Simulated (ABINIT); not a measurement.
# Quasiparticle gap of GaP (P6_3mc) in ABINIT

Wanted: ground state, empty states, screening and self-energy for GaP (P6_3mc).

Calculated with ABINIT 10.8.3; LDA and many-body steps on it, plane waves.

Most raw output is cut from this account.

## (1) Set-up

The structure is hexagonal, space group P6_3mc (No. 186). The conventional cell has a = 3.842 Å, b = 3.842 Å, c = 6.333 Å, α = 90.00°, β = 90.00°, γ = 120.00°. Nearest to Ga lie 4 P at 2.36 to 2.37 Å. Nearest to P lie 4 Ga at 2.36 to 2.37 Å. Farther neighbours are not listed.

The cell and positions are those that the Materials Project relaxed with its own functionals (PBE, PBE+U or r2SCAN), kept fixed. This is not the form that GaP usually takes at ambient conditions.

## (2) Ground state

This step: ABINIT 10.8.3; DFT, LDA, plane waves, norm-conserving pseudopotentials.

The ground-state density comes first.

The input, run.abi:

```
acell 3*1.0 Angstrom
rprim 
  3.841718884622 -0.000000000005 0.000000000000
  -1.920859442307 3.327026148284 0.000000000000
  0.000000000000 0.000000000000 6.332932730000
ntypat 2
znucl 31 15
natom 4
typat 1 1 2 2
xred 
  0.666666666667 0.333333333333 0.500054490000
  0.333333333333 0.666666666667 0.000054490000
  0.666666666667 0.333333333333 0.873945510000
  0.333333333333 0.666666666667 0.373945510000
pp_dirpath "pseudos"
pseudos "Ga.upf, P.upf"
ecut 45
ngkpt 6 6 4
nshiftk 1
shiftk 0 0 0
kptopt 1
chksymbreak 0
nband 32
occopt 1
tolvrs 1e-10
nstep 60
prtwf 0
optforces 0
optstress 0
indata_prefix "in"
outdata_prefix "out"
tmpdata_prefix "tmp"
```

Launch:

```sh
OMP_NUM_THREADS=1 mpirun -n 4 abinit run.abi > log
```

Run time: 1.9 min. Hardware: 4 MPI ranks of Intel Xeon 6975P-C (Granite Rapids), shared host; peak memory 0.48 GiB.

Numbers from this step:

| Quantity | Value |
| --- | --- |
| total energy | -13873.6603 eV |
| gap | 1.189 eV |
| k of the valence top | 0, 0, 0 |
| k of the conduction bottom | 0, 0, 0 |
| least direct gap | 1.189 eV |

The gap is direct, at Γ.

## (3) Bands along the symmetry lines

The cheap functional maps the bands first; the places of the edges decide which points the dearer methods must see.

The input, run.abi:

```
acell 3*1.0 Angstrom
rprim 
  3.841718884622 -0.000000000005 0.000000000000
  -1.920859442307 3.327026148284 0.000000000000
  0.000000000000 0.000000000000 6.332932730000
ntypat 2
znucl 31 15
natom 4
typat 1 1 2 2
xred 
  0.666666666667 0.333333333333 0.500054490000
  0.333333333333 0.666666666667 0.000054490000
  0.666666666667 0.333333333333 0.873945510000
  0.333333333333 0.666666666667 0.373945510000
pp_dirpath "pseudos"
pseudos "Ga.upf, P.upf"
ecut 45
iscf -2
irdden 1
kptopt 0
nkpt 75
kpt 
  0.00000000 0.00000000 0.00000000
  0.06250000 0.00000000 0.00000000
  0.12500000 0.00000000 0.00000000
  0.18750000 0.00000000 0.00000000
  0.25000000 0.00000000 0.00000000
  0.31250000 0.00000000 0.00000000
  0.37500000 0.00000000 0.00000000
  0.43750000 0.00000000 0.00000000
  0.50000000 0.00000000 0.00000000
  0.47916667 0.04166667 0.00000000
  0.45833333 0.08333333 0.00000000
  0.43750000 0.12500000 0.00000000
  0.41666666 0.16666666 0.00000000
  0.39583333 0.20833333 0.00000000
  0.37500000 0.25000000 0.00000000
  0.35416666 0.29166666 0.00000000
  0.33333333 0.33333333 0.00000000
  0.29166666 0.29166666 0.00000000
  0.25000000 0.25000000 0.00000000
  0.20833333 0.20833333 0.00000000
  0.16666666 0.16666666 0.00000000
  0.12500000 0.12500000 0.00000000
  0.08333333 0.08333333 0.00000000
  0.04166667 0.04166667 0.00000000
  0.00000000 0.00000000 0.00000000
  0.00000000 0.00000000 0.06250000
  0.00000000 0.00000000 0.12500000
  0.00000000 0.00000000 0.18750000
  0.00000000 0.00000000 0.25000000
  0.00000000 0.00000000 0.31250000
  0.00000000 0.00000000 0.37500000
  0.00000000 0.00000000 0.43750000
  0.00000000 0.00000000 0.50000000
  0.06250000 0.00000000 0.50000000
  0.12500000 0.00000000 0.50000000
  0.18750000 0.00000000 0.50000000
  0.25000000 0.00000000 0.50000000
  0.31250000 0.00000000 0.50000000
  0.37500000 0.00000000 0.50000000
  0.43750000 0.00000000 0.50000000
  0.50000000 0.00000000 0.50000000
  0.47916667 0.04166667 0.50000000
  0.45833333 0.08333333 0.50000000
  0.43750000 0.12500000 0.50000000
  0.41666666 0.16666666 0.50000000
  0.39583333 0.20833333 0.50000000
  0.37500000 0.25000000 0.50000000
  0.35416666 0.29166666 0.50000000
  0.33333333 0.33333333 0.50000000
  0.29166666 0.29166666 0.50000000
  0.25000000 0.25000000 0.50000000
  0.20833333 0.20833333 0.50000000
  0.16666666 0.16666666 0.50000000
  0.12500000 0.12500000 0.50000000
  0.08333333 0.08333333 0.50000000
  0.04166667 0.04166667 0.50000000
  0.00000000 0.00000000 0.50000000
  0.50000000 0.00000000 0.50000000
  0.50000000 0.00000000 0.43750000
  0.50000000 0.00000000 0.37500000
  0.50000000 0.00000000 0.31250000
  0.50000000 0.00000000 0.25000000
  0.50000000 0.00000000 0.18750000
  0.50000000 0.00000000 0.12500000
  0.50000000 0.00000000 0.06250000
  0.50000000 0.00000000 0.00000000
  0.33333333 0.33333333 0.50000000
  0.33333333 0.33333333 0.43750000
  0.33333333 0.33333333 0.37500000
  0.33333333 0.33333333 0.31250000
  0.33333333 0.33333333 0.25000000
  0.33333333 0.33333333 0.18750000
  0.33333333 0.33333333 0.12500000
  0.33333333 0.33333333 0.06250000
  0.33333333 0.33333333 0.00000000
istwfk *1
nband 33
nbdbuf 2
tolwfr 1e-08
nstep 40
prtwf 0
prtvol 0
indata_prefix "in"
outdata_prefix "out"
tmpdata_prefix "tmp"
```

Run time: 2.6 min. Hardware: 4 MPI ranks; peak memory 0.63 GiB.

This step gave:

| Item | Value |
| --- | --- |
| gap | 1.189 eV |
| k of the valence top | 0, 0, 0 |
| k of the conduction bottom | 0, 0, 0 |
| least direct gap | 1.189 eV |

The gap is 1.189 eV, as in the run before at this level.

Electronic bands along the path, in eV, zero at the top of the highest filled band:

| point | band 23 | band 24 | band 25 | band 26 | band 27 | band 28 | band 29 | band 30 |
| --- | --- | --- | --- | --- | --- | --- | --- | --- |
| Γ | -1.26 | -0.19 | 0.00 | 0.00 | 1.19 | 1.61 | 3.55 | 3.55 |
| halfway | -3.21 | -2.16 | -1.07 | -0.68 | 1.87 | 2.90 | 4.19 | 4.50 |
| M | -4.25 | -2.78 | -2.52 | -1.22 | 1.37 | 2.72 | 3.68 | 4.55 |
| halfway | -4.29 | -3.50 | -2.64 | -2.21 | 2.67 | 3.05 | 4.01 | 5.33 |
| K | -4.75 | -3.16 | -3.16 | -2.91 | 2.07 | 4.87 | 4.87 | 6.67 |
| halfway | -3.70 | -2.88 | -1.31 | -1.22 | 3.14 | 3.17 | 3.89 | 4.10 |
| Γ | -1.26 | -0.19 | 0.00 | 0.00 | 1.19 | 1.61 | 3.55 | 3.55 |
| halfway | -1.11 | -1.11 | -0.23 | -0.23 | 1.39 | 2.51 | 3.76 | 3.76 |
| A | -0.71 | -0.71 | -0.71 | -0.71 | 1.96 | 1.96 | 4.33 | 4.33 |
| halfway | -2.49 | -2.49 | -1.54 | -1.54 | 2.30 | 2.30 | 4.29 | 4.29 |
| L | -2.21 | -2.21 | -2.13 | -2.13 | 1.52 | 1.52 | 2.92 | 2.92 |
| halfway | -3.31 | -3.31 | -1.89 | -1.89 | 2.16 | 2.16 | 3.98 | 3.98 |
| H | -4.02 | -4.02 | -1.76 | -1.76 | 2.34 | 2.34 | 4.67 | 4.67 |
| halfway | -2.42 | -2.42 | -2.22 | -2.22 | 3.05 | 3.05 | 4.26 | 4.26 |
| A | -0.71 | -0.71 | -0.71 | -0.71 | 1.96 | 1.96 | 4.33 | 4.33 |
| jump to L | -2.21 | -2.21 | -2.13 | -2.13 | 1.52 | 1.52 | 2.92 | 2.92 |
| halfway | -3.54 | -2.60 | -2.01 | -1.53 | 1.55 | 1.63 | 3.66 | 4.28 |
| M | -4.25 | -2.78 | -2.52 | -1.22 | 1.37 | 2.72 | 3.68 | 4.55 |
| jump to H | -4.02 | -4.02 | -1.76 | -1.76 | 2.34 | 2.34 | 4.67 | 4.67 |
| halfway | -4.56 | -3.31 | -2.51 | -2.51 | 2.85 | 3.51 | 3.51 | 6.23 |
| K | -4.75 | -3.16 | -3.16 | -2.91 | 2.07 | 4.87 | 4.87 | 6.67 |

## (4) Empty states on the mesh, 3×3×2 mesh, 136 bands

The sums over transitions need many empty states on a uniform mesh; this step solves for them.

The input, run.abi:

```
acell 3*1.0 Angstrom
rprim 
  3.841718884622 -0.000000000005 0.000000000000
  -1.920859442307 3.327026148284 0.000000000000
  0.000000000000 0.000000000000 6.332932730000
ntypat 2
znucl 31 15
natom 4
typat 1 1 2 2
xred 
  0.666666666667 0.333333333333 0.500054490000
  0.333333333333 0.666666666667 0.000054490000
  0.666666666667 0.333333333333 0.873945510000
  0.333333333333 0.666666666667 0.373945510000
pp_dirpath "pseudos"
pseudos "Ga.upf, P.upf"
ecut 45
ngkpt 3 3 2
nshiftk 1
shiftk 0 0 0
kptopt 1
chksymbreak 0
iscf -2
irdden 1
istwfk *1
nband 136
nbdbuf 12
tolwfr 1e-09
nstep 60
prtvol 0
indata_prefix "in"
outdata_prefix "out"
tmpdata_prefix "tmp"
```

Run time: 2.2 min. Hardware: 4 MPI ranks; peak memory 0.45 GiB; 8.8 min of CPU time.

Numbers from this step:

* gap: 1.189 eV
* k of the valence top: 0, 0, 0
* k of the conduction bottom: 0, 0, 0
* least direct gap: 1.189 eV
* k points computed: 6
* lowest point of the top converged band, above the valence top: 54.6630 eV

On this mesh the gap is 1.189 eV.

## (5) Screening, 3×3×2 mesh, 124 bands, screening to 130.6 eV

The RPA dielectric matrix is built and inverted for each q.

This step: RPA screening on LDA, plane waves, norm-conserving pseudopotentials.

run.abi, as its differences from that of step 4:

```diff
@@ -22,10 +22,11 @@
 chksymbreak 0
-iscf -2
-irdden 1
 istwfk *1
-nband 136
-nbdbuf 12
-tolwfr 1e-09
-nstep 60
-prtvol 0
+occopt 1
+irdwfk 1
+optdriver 3
+nband 124
+ecuteps 4.8
+inclvkb 2
+awtr 1
+symchi 1
 indata_prefix "in"
```

Run time: 73 s. Hardware: 4 MPI ranks; peak memory 1.2 GiB.

This step gave:

```yaml
eps_infinity_with_local_fields_on_this_mesh_along_the_program_s_q_direction: 21.62
the_same_without_local_fields: 23.62
plasma_frequency: 29.76 eV
plane_waves_in_the_screening_matrix: 287
```

Local fields lower ε∞ by 8 %. On a Γ-centred mesh this coarse the value itself is usually too large, while a short band sum pulls it down.

## (6) Self-energy, 3×3×2 mesh, 124 bands, screening to 130.6 eV

The self-energy is evaluated for the states that the input lists, and the levels follow from it, in one-shot runs by the linearised quasiparticle equation.

This step: G0W0 on LDA, plane waves, norm-conserving pseudopotentials.

run.abi, as its differences from that of step 5:

```diff
@@ -25,8 +25,15 @@
 irdwfk 1
-optdriver 3
+optdriver 4
 nband 124
+gwcalctyp 0
+ecutsigx 45
+symsigma 1
+nkptgw 1
+kptgw 
+  0.0000000000 0.0000000000 0.0000000000
+bdgw 
+  25 28
 ecuteps 4.8
-inclvkb 2
-awtr 1
-symchi 1
+irdscr 1
+ppmodel 1
 indata_prefix "in"
```

Elapsed: 8.8 s, on 4 MPI ranks; peak memory 0.93 GiB.

Numbers from this step:

| Quantity | Value |
| --- | --- |
| G0W0 gap on the points computed | 2.196 eV |
| starting gap on the mesh | 1.189 eV |
| k of the valence top | 0, 0, 0 |
| k of the conduction bottom | 0, 0, 0 |
| Z at the valence top | 0.782 |
| Z at the conduction bottom | 0.798 |
| least direct G0W0 gap on the computed points | 2.196 eV |

The gap on the mesh goes from 1.19 eV to 2.20 eV, a correction of +1.01 eV.

Limits: finite bands, cutoff and mesh; no spin-orbit coupling; coarse k mesh. v1 is the top filled band, c1 the lowest empty one. The levels before and after the correction (eV, zero at the valence-band top of each column):

|  | conduction bottom | valence top |
| --- | --- | --- |
| Kohn-Sham | 1.19 | 0.00 |
| G0W0 | 2.20 | 0.00 |

|  | level | energy (eV) |
| --- | --- | --- |
| Kohn-Sham | Γ v2-v1 | 0.000 |
| Kohn-Sham | Γ c1 | 1.189 |
| Kohn-Sham | Γ c2 | 1.605 |
| G0W0 | Γ v2-v1 | 0.000 |
| G0W0 | Γ c1 | 2.196 |
| G0W0 | Γ c2 | 2.691 |

## (7) Where the time went

Times are wall times on 4 MPI ranks of Intel Xeon 6975P-C (Granite Rapids), shared host, good to a factor of about two.

| step | time | share | memory (GiB) |
| --- | --- | --- | --- |
| ground state | 1.9 min | 23 % | 0.48 |
| bands along the symmetry lines | 2.6 min | 32 % | 0.63 |
| empty states on the mesh | 2.2 min | 27 % | 0.45 |
| screening | 73 s | 15 % | 1.2 |
| self-energy | 8.8 s | 2 % | 0.93 |

## (8) Outcome

```json
{
 "LDA gap": "1.19 eV, direct",
 "G0W0 gap on the mesh": "2.20 eV",
 "GW settings": "3×3×2 mesh, 124 bands, screening to 130.6 eV, Godby-Needs plasmon pole",
 "known limits": "not at the basis limit; no spin-orbit coupling; coarse k mesh"
}
```

G0W0 moves the gap on the mesh from 1.19 eV to 2.20 eV (+1.01 eV), with Z of 0.78 and 0.80 at the edges. Local fields lower the RPA ε∞ on this mesh from 23.62 to 21.62; a Γ-centred mesh this coarse tends to raise both, most where the direct gap is narrow, while a short band sum lowers them. Only 1 of the mesh's irreducible points was corrected, so a valley elsewhere could overtake. Bands and cutoff are finite, so the gap is not at the basis limit. The miss can reach some tenths of an eV and take either sign; the mesh is an error of its own. In the G0W0 run levels were corrected at 1 k point alone, so a gap called «on the mesh» is the least over those, and an edge elsewhere would be missed. The 3×3×2 mesh is coarse for this cell, which bears on the long-range parts of exchange and screening. The many-body steps are scalar-relativistic: spin-orbit coupling is not in them.

[Paths, hosts, dates, memory and timing lines, banners, echoed tables and standing remarks are left out of the program output.]

[Logs are printed without paths, hosts, clocks, repeated set-up lines and the standing remarks that a program may print on its own settings, such as how far it seeks lower states.]

[Runs of the session that timed out or met a known fault of the program may be left out.]

[Hosts, paths, dates, database ids (printed as entryN), source tags and the programs' standing remarks are cut or masked in the printed files.]

[G0W0 gaps are taken among the corrected bands and points alone; a level outside them can change the order at an edge.]

[Where the unnamed code stands beside ABINIT at settings called matched, ABINIT's density can come from a denser mesh and the files from another edition; pairs whose starting gaps differed by over 0.03 eV were left out, so agreement reads better than it is.]
